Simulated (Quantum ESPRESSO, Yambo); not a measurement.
# A GW chain in Yambo: Cu2O (Cuprite), part 3 of 3

Wanted: ground state, empty states, screening and self-energy for Cu2O (Cuprite).

Quantum ESPRESSO 7.5 and Yambo 5.3.0; LDA and many-body steps on it, plane waves. Known limits of the many-body steps: not at the basis limit; d shell near the gap, gap tends to lie low; coarse k mesh.

So far. Step 3 (Bands along the symmetry lines): The gap is 0.508 eV, as in the run before at this level. Step 4 (Empty states on the mesh, 4×4×4 mesh, 125 bands): On this mesh the gap is 0.508 eV.

The database entry behind the starting cell differs from later determinations by our own check (0.1 to 0.3 % short, probably kX units), so it need not match the best structure at ambient conditions.

In doubt: a PseudoDojo file used here is known to give poor structures and forces, which bears on pressures, cells, forces and phonons.

## (6) Screening and self-energy, 4×4×4 mesh, 125 bands, screening to 95.2 eV

Now the one-shot GW correction: screening in the RPA, then the self-energy of the levels asked for.

This step: G0W0 on LDA, plane waves, norm-conserving pseudopotentials.

File gw1.in:

```
HF_and_locXC
gw0
dyson
ppa
em1d
rim_cut
RandQpts= 1000000
RandGvec= 1 RL
EXXRLvcs= 76 Ry
VXCRLvcs= 304 Ry
Chimod= "HARTREE"
% BndsRnXp
 1 | 125 |
%
NGsBlkXp= 7 Ry
% LongDrXp
 1 | 1 | 1 |
%
% GbndRnge
 1 | 125 |
%
DysSolver= "n"
ExtendOut
PPAPntXp= 27.21138 eV
% QPkrange
 1 | 10 | 35 | 52 |
%
```

The run is started by

```bash
$ OMP_NUM_THREADS=1 mpirun -n 4 yambo -F gw1.in -J gw1 -C gw1 > gw1.log
```

Log:

```text
 Yambo, version 5.3.0

 [02] CORE Variables Setup
 =========================

  [... cell, symmetries and grids as in the set-up ...]

  [02.05] Energies & Occupations
  ==============================

  [X] === General ===
  [X] Electronic Temperature                        :  0.000000  0.000000 [eV K]
  [X] Bosonic    Temperature                        :  0.000000  0.000000 [eV K]
  [X] Finite Temperature mode                       : no
  [X] El. density                                   :  0.11383E+25 [cm-3]
  [X] Fermi Level                                   :  10.91997 [eV]

  [X] === Gaps and Widths ===
  [X] Conduction Band Min                           :  0.507930 [eV]
  [X] Valence Band Max                              :  0.000000 [eV]
  [X] Filled Bands                                  :   44
  [X] Empty Bands                                   :   45  125
  [X] Direct Gap                                    :  0.507930 [eV]
  [X] Direct Gap localized at k                     :  1
  [X] Indirect Gap                                  :  0.507930 [eV]
  [X] Indirect Gap between kpts                     :  1  1
  [X] Last valence band width                       :  0.668997 [eV]
  [X] 1st conduction band width                     :  1.887454 [eV]

 [03] Transferred momenta grid and indexing
 ==========================================

 IBZ Q-points                                      :  10
 BZ  Q-points                                      :   64

 K/Q-points units:
 rlu = crystal or reduced units; cc = cartesian coordinates; iku = interal k-units

 Q [ 1]         [rlu]:  0.000000  0.000000  0.000000
 Q [ 2]         [rlu]:  0.000000  0.000000  0.250000
 Q [ 3]         [rlu]:  0.000000  0.000000 -0.500000
 Q [ 4]         [rlu]:  0.000000  0.250000  0.250000
 Q [ 5]         [rlu]:  0.000000  0.250000 -0.500000
 Q [ 6]         [rlu]:  0.000000 -0.500000 -0.500000
 Q [ 7]         [rlu]:  0.250000  0.250000  0.250000
 Q [ 8]         [rlu]:  0.250000  0.250000 -0.500000
 Q [ 9]         [rlu]:  0.250000 -0.500000 -0.500000
 Q [10]         [rlu]: -0.500000 -0.500000 -0.500000

 [04] Coloumb potential Random Integration (RIM)
 ===============================================

  [04.01] RIM initialization
  ==========================

  * Diagonal components only detected *

  8 x (sBL volume)        :  0.059433 [a.u.]
  sBZ random points       :  1000000
  Points outside the sBZ  :   7992674
  RL volume               :  0.475460 [a.u.]
  Integrated volume       :  0.475896 [a.u.]

  [04.02] RIM integrals
  =====================

  Gamma point sphere radius             :  0.070788 [a.u.]
  Points outside the sphere             :   799758
  [Int_sBZ(q=0) 1/q^2]*(Vol_sBZ)^(-1/3) =:  7.677921
                                 should be <:  7.795600

  Summary of Coulomb integrals for non-metallic bands |Q|[au] RIM/Bare

  Q [1] 0.100000E-4 0.984904 * Q [2] 0.195124 1.050352
  Q [4] 0.275947 1.049366 * Q [7] 0.337965 1.034451
  Q [3] 0.390249 1.019613 * Q [5] 0.436311 1.017741
  Q [8] 0.477955 1.015471 * Q [6] 0.551895 1.012059
  Q [9] 0.585373 1.010860 * Q [10] 0.675930 1.008585

 [05] Dipoles
 ============

  [05.01] Setup: observables and procedures
  =========================================

  [WARNING] [x,Vnl] slows the Dipoles computation. To neglect it rename the ns.kb_pp file

 [06] Dynamic Dielectric Matrix (PPA)
 ====================================

 [WR./gw1//ndb.pp]---------------------------------------------------------------
  Brillouin Zone Q/K grids (IBZ/BZ)                :   10   64   10   64
  RL vectors                                       :   7153 [WF]
  Coulomb cutoff potential                         : none
  Electronic Temperature                           :  0.000000 [K]
  Bosonic    Temperature                           :  0.000000 [K]
  PPA    diel. fun.  energies                      : Slater exchange(X)+Perdew & Wang(C)
  wavefunctions                                    : Slater exchange(X)+Perdew & Wang(C)
  Global Gauge                                     : length
  X matrix size                                    :  179
  X band range                                     :    1  125
  X e/h energy range                               : -1.000000 -1.000000 [eV]
  X Time ordering                                  : R
  X Hxc Kernel                                     : HARTREE
  X Drude frequency                                :  0.000000  0.000000
  X poles                                          :  100.0000 [o/o]
  RL vectors in the sum                            :   7153
  [r,Vnl] included                                 : yes
  Field direction                                  :  0.577350E-5  0.577350E-5  0.577350E-5
  BZ energy Double Grid                            : no
  BZ energy DbGd points                            : 0
  BZ Q point size factor                           : -1.000000
  X Optical Averaged directions                    : none

 [07] Local Exchange-Correlation + Non-Local Fock
 ================================================

 [VXC] Plane waves :   46753
 [EXS] Plane waves :   5887

 QP @ state[ 1 ] K range:   1  10
 QP @ state[ 1 ] b range:   35   52

 [xc] Functional : Slater exchange(X)+Perdew & Wang(C)
 [xc] LIBXC used to calculate xc functional
  PP Number of Atomic Species                      :  2
  NLCC RL compoments                               :   46753
  PP Number of Atomic Species                      :  2
  NLCC RL compoments                               :   46753

 [xc] E_xc :  -76.19105 [Ha]
      E_xc :  -152.3821 [Ry]

  Local XC kind (lXC) : Slater exchange(X)+Perdew & Wang(C)
  Non-Local XC kind (nlXC) : Hartree-Fock

  Corrections @ K [1] :  [eV]
 <35|nlXC|35> = -39.92177 -0.30170E-17 <35|lXC|35> = -31.20513  0.37763E-15
 <36|nlXC|36> = -40.98186  0.14529E-17 <36|lXC|36> = -31.75836  0.18882E-15
 <37|nlXC|37> = -40.98187 -0.16869E-17 <37|lXC|37> = -31.75835  0.000000
 <38|nlXC|38> = -40.98192 -0.12833E-16 <38|lXC|38> = -31.75837  0.37763E-15
 <39|nlXC|39> = -40.55246  0.20027E-17 <39|lXC|39> = -31.87947 -0.18882E-15
 <40|nlXC|40> = -40.55243 -0.33831E-17 <40|lXC|40> = -31.87946  0.37763E-15
 <41|nlXC|41> = -40.55241  0.14303E-16 <41|lXC|41> = -31.87943  0.000000
 <42|nlXC|42> = -35.18518 -0.92310E-17 <42|lXC|42> = -29.28839  0.75527E-15
 <43|nlXC|43> = -35.18522 -0.73552E-17 <43|lXC|43> = -29.28838  0.94408E-16
 <44|nlXC|44> = -35.18533  0.20146E-16 <44|lXC|44> = -29.28836  0.75527E-15
[...]
Corrections @ K [2] :  [eV]
[...]
Corrections @ K [3] :  [eV]
[...]
Corrections @ K [4] :  [eV]
[...]
Corrections @ K [5] :  [eV]
[...]
[... 4 further k-points ...]
  Corrections @ K [10] :  [eV]
[...]
<48|nlXC|48> = -15.43159  0.67526E-18 <48|lXC|48> = -20.84898  0.000000
 <49|nlXC|49> = -15.43147 -0.12385E-18 <49|lXC|49> = -20.84895 -0.28323E-15
 <50|nlXC|50> = -15.43154 -0.70143E-19 <50|lXC|50> = -20.84895  0.94408E-16
 <51|nlXC|51> = -5.348813  0.18067E-18 <51|lXC|51> = -11.08311  0.000000
 <52|nlXC|52> = -8.288805 -0.39819E-18 <52|lXC|52> = -15.49568  0.70806E-16

  [07.01] Hartree-Fock occupations report
  =======================================

  [Hartree-Fock] === General ===
  [Hartree-Fock] Electronic Temperature             :  0.000000  0.000000 [eV K]
  [Hartree-Fock] Bosonic    Temperature             :  0.000000  0.000000 [eV K]
  [Hartree-Fock] Finite Temperature mode            : no
  [Hartree-Fock] El. density                        :  0.11383E+25 [cm-3]
  [Hartree-Fock] Fermi Level                        :  10.91997 [eV]

  [Hartree-Fock] === Gaps and Widths ===
  [Hartree-Fock] Conduction Band Min                :  2.893948 [eV]
  [Hartree-Fock] Valence Band Max                   : -5.896970 [eV]
  [Hartree-Fock] Filled Bands                       :   44
  [Hartree-Fock] Empty Bands                        :   45  125
  [Hartree-Fock] Direct Gap                         :  8.790919 [eV]
  [Hartree-Fock] Direct Gap localized at k          :  1
  [Hartree-Fock] Indirect Gap                       :  8.790919 [eV]
  [Hartree-Fock] Indirect Gap between kpts          :  1  1
  [Hartree-Fock] Last valence band width            :  1.330171 [eV]
  [Hartree-Fock] 1st conduction band width          :  3.690982 [eV]

 [08] Dyson equation: Newton solver
 ==================================

  [08.01] G0W0 (W PPA)
  ====================

  [  GW  ] Bands range     :    1  125
  [GW/PPA] G damping       :  0.100000 [eV]

  QP @ state[ 1 ] K range:   1  10
  QP @ state[ 1 ] b range:   35   52

   Sc/G bands                                       :    1  125
   Sc/G damping                                     :  0.100000 ev
   Sc bands terminator                              : no
   Sx RL components                                 :   5887

   QP @ state[ 1 ] K range                          :   1  10
   QP @ state[ 1 ] b range                          :   35   52
   GF energies kind                                 : Slater exchange(X)+Perdew & Wang(C)
   GF WF`s kind                                     : Slater exchange(X)+Perdew & Wang(C)
   Xs energies kind                                 : Slater exchange(X)+Perdew & Wang(C)
   Xs WF`s kind                                     : Slater exchange(X)+Perdew & Wang(C)

 [11] Game Over & Game summary
```

Hardware: 4 MPI ranks of Arm Neoverse V1, shared host.

This step gave:

```yaml
g0w0_gap_on_the_mesh: 1.332 eV
starting_gap_on_the_mesh: 0.5079 eV
k_of_the_valence_top: 0, 0, 0
k_of_the_conduction_bottom: 0, 0, 0
least_direct_g0w0_gap_on_the_computed_points: 1.332 eV
z_at_the_valence_top: 0.7336
z_at_the_conduction_bottom: 0.7433
```

The gap on the mesh goes from 0.51 eV to 1.33 eV, a correction of +0.82 eV.

Limits: finite bands, cutoff and mesh; d shell near the gap, gap tends to lie low; coarse k mesh. v1 is the top filled band, c1 the lowest empty one. Levels before and after the correction, in eV, zero at the valence-band top of each column:

```tsv
	conduction bottom	valence top
Kohn-Sham	0.51	0.00
G0W0	1.33	0.00
```

```tsv
	level	energy (eV)
Kohn-Sham	Γ v4	-1.455
Kohn-Sham	Γ v3-v1	0.000
Kohn-Sham	Γ c1	0.508
Kohn-Sham	Γ c2-c3	1.194
Kohn-Sham	Γ c4	7.818
G0W0	Γ v4	-1.730
G0W0	Γ v3-v1	0.000
G0W0	Γ c1	1.332
G0W0	Γ c2-c3	1.605
G0W0	Γ c4	8.960
```

## (7) Where the time went

Times are wall times on the hardware named with each run, good to a factor of about two.

```tsv
step	time	memory (GiB)
ground state	28 s	0.45
bands along the symmetry lines	14 s	0.31
empty states on the mesh	16 s	0.47
```

## (8) What came out

| Item | Value |
| --- | --- |
| LDA gap | 0.51 eV, direct |
| G0W0 gap on the mesh | 1.33 eV |
| GW settings | 4×4×4 mesh, 125 bands, screening to 95.2 eV, Godby-Needs plasmon pole |
| known limits | not at the basis limit; d shell near the gap, gap tends to lie low; coarse k mesh |

In words: G0W0 moves the gap on the mesh from 0.51 eV to 1.33 eV (+0.82 eV), with Z of 0.73 and 0.74 at the edges. The dearest step here is «screening and self-energy». Bands and cutoff are finite, so the gap is not at the basis limit. The miss can reach some tenths of an eV and take either sign; the mesh is an error of its own. The 4×4×4 mesh is coarse for this cell, which bears on the long-range parts of exchange and screening. A d shell, filled or nearly so, lies near the gap. One-shot GW converges very slowly in bands there, not always from below, and on a semilocal start the gap tends to come out low; starts rich in exact exchange can overshoot instead.

[Paths, hosts, dates, memory and timing lines, banners, echoed tables and standing remarks are left out of the program output.]

[Logs are printed without paths, hosts, clocks, repeated set-up lines and the standing remarks that a program may print on its own settings, such as how far it seeks lower states.]

[Runs of the session that timed out or met a known fault of the program may be left out.]

[Hosts, paths, dates, database ids (printed as entryN), source tags and the programs' standing remarks are cut or masked in the printed files.]
